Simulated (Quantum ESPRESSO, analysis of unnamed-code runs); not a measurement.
# Vibrations at H_i in Al2ZnS4 (Fd-3m) from displaced atoms (Quantum ESPRESSO)

Aim: the highest vibrational modes at H_i in Al2ZnS4 (Fd-3m), charge +1, from forces under small displacements. Model: a cell of 56 host atoms with 1 H put in.

Calculated with Quantum ESPRESSO 7.5; Quantum ESPRESSO plane-wave DFT, PBEsol, GBRV 1.5 PBEsol potentials; relaxation and finite-displacement force constants of a defect supercell.

**1. Starting point**

The cell holds 57 atoms: 16 Al, 8 Zn, 32 S and 1 H. Cell: a = 9.972 Å, b = 9.972 Å, c = 9.972 Å, α = 90.0°, β = 90.0°, γ = 90.0°. It derives from Al2ZnS4. Nearest the centre at fractional (0.317, 0.683, 0.683): H57 at 0.01 Å, S26 at 1.17 Å, Zn18 at 1.18 Å, S34 at 2.90 Å, S50 at 2.93 Å, S54 at 2.93 Å, Al12 at 3.16 Å, Al1 at 3.17 Å. The cell carries charge +1.

The host's cell was relaxed beforehand at this level; the supercell's shortest repeat is 10.0 Å, and it is sampled at the zone centre.

**2. Relaxation**

Harmonic modes want a structure without forces; the start is slightly displaced and has no symmetry.

Input file pw.in:

```
&CONTROL
  calculation = 'relax'
  prefix = 'pwscf'
  outdir = './tmp'
  pseudo_dir = './pseudo'
  tprnfor = .true.
  disk_io = 'low'
  nstep = 90
  forc_conv_thr = 0.00047
  etot_conv_thr = 0.0001
/
&SYSTEM
  ibrav = 0
  nat = 57
  ntyp = 4
  ecutwfc = 45
  ecutrho = 360
  nbnd = 208
  occupations = 'smearing'
  smearing = 'fd'
  degauss = 0.00073499
  tot_charge = 1
  nosym = .true.
/
&ELECTRONS
  conv_thr = 6d-08
  electron_maxstep = 100
  mixing_beta = 0.5
/
&IONS
  ion_dynamics = 'bfgs'
/
ATOMIC_SPECIES
Al    26.9815 al_pbesol_v1.uspp.F.UPF
Zn    65.3800 zn_pbesol_v1.uspp.F.UPF
S     32.0600 s_pbesol_v1.4.uspp.F.UPF
H      1.0080 h_pbesol_v1.4.uspp.F.UPF
CELL_PARAMETERS angstrom
   9.9723056967    0.0000000000    0.0000000000
   0.0000000000    9.9723056967    0.0000000000
   0.0000000000    0.0000000000    9.9723056967
ATOMIC_POSITIONS crystal
Al     0.3750018504    0.3754493628    0.6245876512
Al     0.3736604023    0.8743160998    0.1235083993
Al     0.8750904659    0.3770159058    0.1242596398
Al     0.8740667029    0.8757368036    0.6255368172
Al     0.3751585605    0.1236004219    0.8749560004
Al     0.3760458512    0.6229780786    0.3743116701
Al     0.8721402460    0.1230603216    0.3722297254
Al     0.8746463840    0.6230935505    0.8754080265
Al     0.1252357796    0.1247188249    0.6212143764
Al     0.1241897166    0.6249270465    0.1251704355
Al     0.6226984223    0.1242813799    0.1235281452
Al     0.6237833748    0.6265957673    0.6237853341
Al     0.1249510820    0.3763302689    0.8741221683
Al     0.1248319818    0.8751661564    0.3750959384
Al     0.6231573131    0.3751145275    0.3770438956
Al     0.6226728381    0.8762926539    0.8751795282
Zn     0.2490351222    0.2530089579    0.2511465649
Zn     0.2481960708    0.7501120848    0.7508674367
Zn     0.7497160404    0.2510272102    0.7498999469
Zn     0.7510036509    0.7521637763    0.2489836920
Zn     0.0003055541   -0.0006968914    0.0001914328
Zn    -0.0017857373    0.4991286344    0.4997048888
Zn     0.5013518898    0.0017226036    0.4980091949
Zn     0.4988047262    0.5009730499   -0.0029969295
S      0.3834005552    0.1157564199    0.1177935144
S      0.3851342171    0.6154105724    0.6153483564
S      0.8837209041    0.1181943962    0.6152589352
S      0.8836404538    0.6164331080    0.1157210968
S      0.3656060124    0.3642270190    0.8658854304
S      0.3652355409    0.8676568100    0.3668851139
S      0.8658664446    0.3669081164    0.3653915405
S      0.8674853330    0.8658946388    0.8667802643
S      0.3821555221    0.3846187036    0.3815579007
S      0.3810357674    0.8836392557    0.8827435992
S      0.8843440020    0.3874737253    0.8828461899
S      0.8831587249    0.8844062010    0.3848388131
S      0.3656374166    0.1337874911    0.6351538651
S      0.3666847878    0.6325424247    0.1339781426
S      0.8659558379    0.1325111248    0.1344880855
S      0.8646122519    0.6355593938    0.6343871662
S      0.1342315762    0.3650137560    0.6339188356
S      0.1310923030    0.8642009363    0.1346430156
S      0.6308955269    0.3671762001    0.1314708260
S      0.6352355045    0.8646309930    0.6352689761
S      0.1342942167    0.1317855900    0.8677816873
S      0.1362658108    0.6339982629    0.3654907451
S      0.6338567780    0.1326304537    0.3675552171
S      0.6332806450    0.6340202455    0.8647095114
S      0.1149610379    0.3821753291    0.1177935961
S      0.1156709824    0.8855501456    0.6159227980
S      0.6148582576    0.3836058506    0.6150600753
S      0.6159147274    0.8835327759    0.1154516236
S      0.1138291509    0.1146891256    0.3865852160
S      0.1148931096    0.6143172239    0.8846046341
S      0.6180195261    0.1137156621    0.8837835880
S      0.6149520438    0.6132538905    0.3852026909
H      0.3171527365    0.6829194604    0.6816803989
K_POINTS gamma
```

Launch:

```console
OMP_NUM_THREADS=1 mpirun -n 4 pw.x -in pw.in > pw.out
```

The log of the run:

```text
[shortened: banners, details of potentials and solvers, and blank lines are left out]
     gamma-point specific algorithms are used
     one sub-group per band group will be used
     scalapack distributed-memory algorithm (size of sub-group:  2*  2 procs)
     bravais-lattice index     =            0
     lattice parameter (alat)  =      18.8449  a.u.
     unit-cell volume          =    6692.4225 (a.u.)^3
     number of atoms/cell      =           57
     number of atomic types    =            4
     number of electrons       =       400.00
     number of Kohn-Sham states=          208
     kinetic-energy cutoff     =      45.0000  Ry
     charge density cutoff     =     360.0000  Ry
     scf convergence threshold =      6.0E-08
     mixing beta               =       0.5000
     number of iterations used =            8  plain     mixing
     energy convergence thresh.=      1.0E-04
     force convergence thresh. =      4.7E-04
     Exchange-correlation= SLA  PW   PSX  PSC
                           (   1   4  10   8   0   0   0)
     nstep                     =           90
     crystal axes: (cart. coord. in units of alat)
               a(1) = (   1.000000   0.000000   0.000000 )
               a(2) = (   0.000000   1.000000   0.000000 )
               a(3) = (   0.000000   0.000000   1.000000 )
     PseudoPot. # 1 for Al read from file:
     al_pbesol_v1.uspp.F.UPF
     Pseudo is Ultrasoft + core correction, Zval =  3.0
[...]
PseudoPot. # 2 for Zn read from file:
     zn_pbesol_v1.uspp.F.UPF
     Pseudo is Ultrasoft, Zval = 20.0
[...]
PseudoPot. # 3 for S  read from file:
     s_pbesol_v1.4.uspp.F.UPF
     Pseudo is Ultrasoft + core correction, Zval =  6.0
[...]
PseudoPot. # 4 for H  read from file:
     h_pbesol_v1.4.uspp.F.UPF
     Pseudo is Ultrasoft, Zval =  1.0
     atomic species   valence    mass     pseudopotential
     Al                3.00    26.98150     Al( 1.00)
     Zn               20.00    65.38000     Zn( 1.00)
     S                 6.00    32.06000     S ( 1.00)
     H                 1.00     1.00800     H ( 1.00)
     No symmetry found
     site n.     atom                  positions (alat units)
         1        Al     tau(   1) = (   0.3750019   0.3754494   0.6245877  )
         2        Al     tau(   2) = (   0.3736604   0.8743161   0.1235084  )
         3        Al     tau(   3) = (   0.8750905   0.3770159   0.1242596  )
         4        Al     tau(   4) = (   0.8740667   0.8757368   0.6255368  )
[...]
number of k points=     1  Fermi-Dirac smearing, width (Ry)=  0.0007
                       cart. coord. in units 2pi/alat
        k(    1) = (   0.0000000   0.0000000   0.0000000), wk =   2.0000000
     Dense  grid:   386049 G-vectors     FFT dimensions: ( 120, 120, 120)
     Smooth grid:   136497 G-vectors     FFT dimensions: (  81,  81,  81)
     starting charge     400.9601, renormalised to     400.0000
     Self-consistent Calculation
     iteration #  1     ecut=    45.00 Ry     beta= 0.50
     total energy              =   -4569.87954592 Ry
     estimated scf accuracy    <       2.51665968 Ry
     iteration #  2     ecut=    45.00 Ry     beta= 0.50
     total energy              =   -4570.34282888 Ry
     estimated scf accuracy    <       0.38727186 Ry
     iteration #  3     ecut=    45.00 Ry     beta= 0.50
     total energy              =   -4570.42960931 Ry
     estimated scf accuracy    <       0.08323956 Ry
[...]
[... 150 further cycles ...]
[...]
estimated scf accuracy    <       0.00000003 Ry
     iteration #  5     ecut=    45.00 Ry     beta= 0.50
     total energy              =   -4570.74639693 Ry
     estimated scf accuracy    <          5.0E-09 Ry
     iteration #  6     ecut=    45.00 Ry     beta= 0.50
     total energy              =   -4570.74639693 Ry
     estimated scf accuracy    <          7.0E-10 Ry
     iteration #  7     ecut=    45.00 Ry     beta= 0.50
     End of self-consistent calculation
          k = 0.0000 0.0000 0.0000 ( 17025 PWs)   bands (ev):
  -118.6956-118.1688-118.1140-118.1136-118.1129-118.0704-118.0693-118.0683
   -73.1014 -72.9831 -72.9829 -72.5003 -72.4946 -72.4946 -72.4443 -72.4439
   -72.4432 -72.4432 -72.4428 -72.4422 -72.4398 -72.4394 -72.4388 -72.4004
   -72.3994 -72.3985 -72.3984 -72.3974 -72.3971 -72.3964 -72.3960 -72.3948
    -7.4903  -7.0109  -6.5928  -6.5927  -6.5714  -6.5704  -6.5540  -6.0756
[...]
the Fermi energy is     6.8273 ev
!    total energy              =   -4570.74639693 Ry
     estimated scf accuracy    <          7.3E-11 Ry
     smearing contrib. (-TS)   =      -0.00000000 Ry
     internal energy E=F+TS    =   -4570.74639693 Ry
     The total energy is F=E-TS. E is the sum of the following terms:
     one-electron contribution =   -4105.13931681 Ry
     hartree contribution      =    2207.95475268 Ry
     xc contribution           =    -672.50370613 Ry
     ewald contribution        =   -2001.05812667 Ry
     convergence has been achieved in   7 iterations
     Forces acting on atoms (cartesian axes, Ry/au):
     atom    1 type  1   force =    -0.00006558    0.00027970   -0.00004984
     atom    2 type  1   force =     0.00003304    0.00015811    0.00001508
     atom    3 type  1   force =    -0.00016466   -0.00025725    0.00020289
     atom    4 type  1   force =    -0.00003309    0.00013616   -0.00006301
[...]
Total force =     0.002428     Total SCF correction =     0.000025
     Energy error            =      1.2E-05 Ry
     Gradient error          =      5.5E-04 Ry/Bohr
     number of scf cycles    =  21
     number of bfgs steps    =  20
     energy             old  =   -4570.7463850108 Ry
     energy             new  =   -4570.7463969305 Ry
     CASE: energy            _new < energy            _old
     new trust radius        =       0.0047856993 bohr
     new conv_thr            =       0.0000000006 Ry
ATOMIC_POSITIONS (crystal)
Al               0.3760467759        0.3623011848        0.6231681435
Al               0.3762844352        0.8768304990        0.1265090364
Al               0.8748803891        0.3747981916        0.1244128162
Al               0.8728561938        0.8769016867        0.6230539672
[...]
Self-consistent Calculation
     iteration #  1     ecut=    45.00 Ry     beta= 0.50
     total energy              =   -4570.74640576 Ry
     estimated scf accuracy    <       0.00000225 Ry
     iteration #  2     ecut=    45.00 Ry     beta= 0.50
     total energy              =   -4570.74640616 Ry
     estimated scf accuracy    <       0.00000049 Ry
     iteration #  3     ecut=    45.00 Ry     beta= 0.50
     total energy              =   -4570.74640626 Ry
     estimated scf accuracy    <       0.00000010 Ry
     iteration #  4     ecut=    45.00 Ry     beta= 0.50
     total energy              =   -4570.74640627 Ry
     estimated scf accuracy    <       0.00000002 Ry
     iteration #  5     ecut=    45.00 Ry     beta= 0.50
     total energy              =   -4570.74640627 Ry
     estimated scf accuracy    <          1.6E-09 Ry
     iteration #  6     ecut=    45.00 Ry     beta= 0.50
     End of self-consistent calculation
          k = 0.0000 0.0000 0.0000 ( 17025 PWs)   bands (ev):
  -118.6934-118.1706-118.1146-118.1141-118.1137-118.0698-118.0688-118.0676
   -73.0991 -72.9810 -72.9808 -72.5022 -72.4964 -72.4964 -72.4449 -72.4444
   -72.4439 -72.4439 -72.4434 -72.4430 -72.4405 -72.4399 -72.4395 -72.3998
   -72.3988 -72.3979 -72.3977 -72.3969 -72.3966 -72.3957 -72.3955 -72.3941
    -7.4897  -7.0106  -6.5929  -6.5926  -6.5710  -6.5699  -6.5544  -6.0749
[...]
the Fermi energy is     6.8272 ev
!    total energy              =   -4570.74640628 Ry
     estimated scf accuracy    <          2.4E-10 Ry
     smearing contrib. (-TS)   =      -0.00000000 Ry
     internal energy E=F+TS    =   -4570.74640628 Ry
     The total energy is F=E-TS. E is the sum of the following terms:
     one-electron contribution =   -4105.31686293 Ry
     hartree contribution      =    2208.04375907 Ry
     xc contribution           =    -672.50343906 Ry
     ewald contribution        =   -2000.96986335 Ry
     convergence has been achieved in   6 iterations
     Forces acting on atoms (cartesian axes, Ry/au):
     atom    1 type  1   force =     0.00002775    0.00036891   -0.00010373
     atom    2 type  1   force =     0.00012125    0.00015839   -0.00003182
     atom    3 type  1   force =    -0.00014715   -0.00026347    0.00008111
     atom    4 type  1   force =    -0.00011473    0.00007231   -0.00016453
[...]
Total force =     0.002081     Total SCF correction =     0.000041
     Energy error            =      9.3E-06 Ry
     Gradient error          =      4.6E-04 Ry/Bohr
     bfgs converged in  22 scf cycles and  21 bfgs steps
     (criteria: energy <  1.0E-04 Ry, force <  4.7E-04 Ry/Bohr)
     End of BFGS Geometry Optimization
     Final energy             =   -4570.7464062754 Ry
Begin final coordinates
ATOMIC_POSITIONS (crystal)
Al               0.3760467759        0.3623011848        0.6231681435
Al               0.3762844352        0.8768304990        0.1265090364
Al               0.8748803891        0.3747981916        0.1244128162
Al               0.8728561938        0.8769016867        0.6230539672
[...]
End final coordinates
   JOB DONE.
```

It took 17 min on 4 MPI ranks of Arm Neoverse V2, shared host; peak memory 2.4 GiB.

Relaxation path:

| step | energy less that of the first step (eV) |
| --- | --- |
| 0 | 0.0000 |
| 1 | -3.1109 |
| 2 | -3.5647 |
| 3 | -3.8434 |
| 4 | -3.9899 |
| 5 | -4.0506 |
| 6 | -4.1007 |
| 7 | -4.1276 |
| 8 | -4.1441 |
| 9 | -4.1545 |
| 10 | -4.1631 |
| 11 | -4.1695 |
| 12 | -4.1735 |
| 13 | -4.1758 |
| 14 | -4.1774 |
| 15 | -4.1786 |
| 16 | -4.1795 |
| 17 | -4.1800 |
| 18 | -4.1804 |
| 19 | -4.1806 |
| 20 | -4.1808 |
| 21 | -4.1809 |

The atoms that moved most (Å):

```csv
atom,dx,dy,dz,length
Zn18,-0.548,0.556,0.551,0.955
S26,0.096,-0.105,-0.108,0.179
Al12,0.132,-0.033,-0.009,0.136
Al1,0.010,-0.131,-0.014,0.132
Al6,0.004,0.001,-0.119,0.119
Al16,0.072,-0.020,-0.009,0.075
S40,0.071,-0.011,0.001,0.072
S34,0.037,0.036,0.045,0.069
```

First to last step the energy falls by 4.181 eV; the largest move, 0.96 Å, is that of Zn18.

**3. Displaced atoms**

Forces at +u and −u give one row of force constants by a central difference; the threshold is tighter, since small differences of forces are read.

6 atoms, the light atom and those nearest to it (Zn18, S26, S34, S50, S54 and H57) are moved by ±0.015 Å along x, y and z, one at a time: 36 runs. The first:

Input file pw.in:

```
&CONTROL
  calculation = 'scf'
  prefix = 'pwscf'
  outdir = './tmp'
  pseudo_dir = './pseudo'
  tprnfor = .true.
  disk_io = 'low'
/
&SYSTEM
  ibrav = 0
  nat = 57
  ntyp = 4
  ecutwfc = 45
  ecutrho = 360
  nbnd = 208
  occupations = 'smearing'
  smearing = 'fd'
  degauss = 0.00073499
  tot_charge = 1
  nosym = .true.
/
&ELECTRONS
  conv_thr = 1d-09
  electron_maxstep = 100
  mixing_beta = 0.5
  startingpot = 'file'
  startingwfc = 'file'
/
ATOMIC_SPECIES
Al    26.9815 al_pbesol_v1.uspp.F.UPF
Zn    65.3800 zn_pbesol_v1.uspp.F.UPF
S     32.0600 s_pbesol_v1.4.uspp.F.UPF
H      1.0080 h_pbesol_v1.4.uspp.F.UPF
CELL_PARAMETERS angstrom
   9.9723056967    0.0000000000    0.0000000000
   0.0000000000    9.9723056967    0.0000000000
   0.0000000000    0.0000000000    9.9723056967
ATOMIC_POSITIONS crystal
Al     0.3760467759    0.3623011848    0.6231681435
Al     0.3762844352    0.8768304990    0.1265090364
[... 15 atom lines left out ...]
Zn     0.1947790087    0.8058411385    0.8061304968
[... 7 atom lines left out ...]
S      0.3947238177    0.6048970826    0.6044732508
[... 7 atom lines left out ...]
S      0.3847906505    0.8872833014    0.8872584993
[... 15 atom lines left out ...]
S      0.1121070458    0.8872664619    0.6145976054
[... 3 atom lines left out ...]
S      0.1119971580    0.6144476541    0.8873513423
[... 2 atom lines left out ...]
H      0.3165528294    0.6856587318    0.6808301144
K_POINTS gamma
```

The log of the run:

```text
[shortened: banners, details of potentials and solvers, and blank lines are left out]
[banner, memory and clock lines left out]
     gamma-point specific algorithms are used
     one sub-group per band group will be used
     bravais-lattice index     =            0
     lattice parameter (alat)  =      18.8449  a.u.
     unit-cell volume          =    6692.4225 (a.u.)^3
     number of atoms/cell      =           57
     number of atomic types    =            4
     number of electrons       =       400.00
     number of Kohn-Sham states=          208
     kinetic-energy cutoff     =      45.0000  Ry
     charge density cutoff     =     360.0000  Ry
     scf convergence threshold =      1.0E-09
     mixing beta               =       0.5000
     number of iterations used =            8  plain     mixing
     Exchange-correlation= SLA  PW   PSX  PSC
                           (   1   4  10   8   0   0   0)
     crystal axes: (cart. coord. in units of alat)
[...]
Smooth grid:   136497 G-vectors     FFT dimensions: (  81,  81,  81)
     The initial density is read from file :
     ./tmp/pwscf.save/charge-density
     Self-consistent Calculation
     iteration #  1     ecut=    45.00 Ry     beta= 0.50
[...]
total energy              =   -4570.71928682 Ry
     estimated scf accuracy    <       0.47864667 Ry
     iteration #  2     ecut=    45.00 Ry     beta= 0.50
[...]
total energy              =   -4570.74634442 Ry
     estimated scf accuracy    <       0.00000001 Ry
     iteration # 13     ecut=    45.00 Ry     beta= 0.50
[...]
k = 0.0000 0.0000 0.0000 ( 17025 PWs)   bands (ev):
[...]
the Fermi energy is     6.8020 ev
!    total energy              =   -4570.74634442 Ry
     estimated scf accuracy    <          7.3E-10 Ry
[...]
convergence has been achieved in  13 iterations
     Forces acting on atoms (cartesian axes, Ry/au):
     atom    1 type  1   force =    -0.00000564    0.00030660   -0.00005254
[...]
Total force =     0.007016     Total SCF correction =     0.000118
```

Wall time 75 s (4 MPI ranks); peak memory 2.1 GiB.

Force on H57 when it is itself moved (eV/Å):

```csv
move,Fx,Fy,Fz
−x,0.1184,-0.1150,-0.1144
+x,-0.1224,0.1284,0.1177
−y,-0.1260,0.1324,0.1212
+y,0.1175,-0.1226,-0.1174
−z,-0.1198,0.1258,0.1151
+z,0.1122,-0.1127,-0.1160
```

The 36 runs took 37 min together.

**4. The modes**

The force constants among the moved atoms are symmetrised, corrected on the diagonal by the sum over all atoms, weighted by the masses and diagonalised.

Frequencies (cm⁻¹): 61, 68, 80, 158, 159, 237, 248, 248, 253, 253, 260, 271, 305, 314, 371, 380, 381, 2579.

The highest, neighbours within 1.3 cm⁻¹ together:

```
mode (cm⁻¹)  modes  mostly on  share
       2579      1        H57   0.97
        380      2  3 S atoms   0.80
        371      1  3 S atoms   1.00
        314      1        S26   0.63
        305      1        S26   0.65
        271      1  4 S atoms   0.98
        260      1  4 S atoms   0.99
        253      2  3 S atoms   0.98
```

With one mass changed (modes that lie mostly on that atom and can be followed):

| atom | new mass (u) | mode (cm⁻¹) | with the new mass (cm⁻¹) | old over new |
| --- | --- | --- | --- | --- |
| H57 | 2.014 | 2579 | 1850 | 1.394 |

**5. Results**

```json
{
  "atoms displaced": "6",
  "highest modes": "2579, 380 (2 modes), 371, 314 cm⁻¹",
  "highest mode lies on": "H57, share 0.97"
}
```

In words: The highest mode lies at 2579 cm⁻¹, with a share of 0.97 on H57. In the relaxed cell the nearest neighbours of H57 are S26 at 1.36 Å, Zn18 at 2.12 Å and S50 at 2.94 Å. A mass of 2.01 u on H57 moves the 2579 cm⁻¹ mode to 1850 cm⁻¹, a ratio of 1.394 against 1.414 for the atom alone on a fixed wall. The host's spectrum isn't part of this session; modes inside it are discrete here only because the other atoms are held. The runs told in this session's steps took 54 min of wall time together, on 4 MPI ranks. Limits: harmonic modes at zero temperature, one cell at the zone centre, and PBEsol's own bond lengths, which move frequencies by a few per cent; hydrogen in a bridge or a short hydrogen bond is strongly anharmonic, and modes on the outer displaced atoms depend on the cut.

[Logs are printed without paths, hosts, clocks, repeated set-up lines and the standing remarks that a program may print on its own settings, such as how far it seeks lower states.]

[Hosts, paths, dates, database ids (printed as entryN), source tags and the programs' standing remarks are cut or masked in the printed files.]
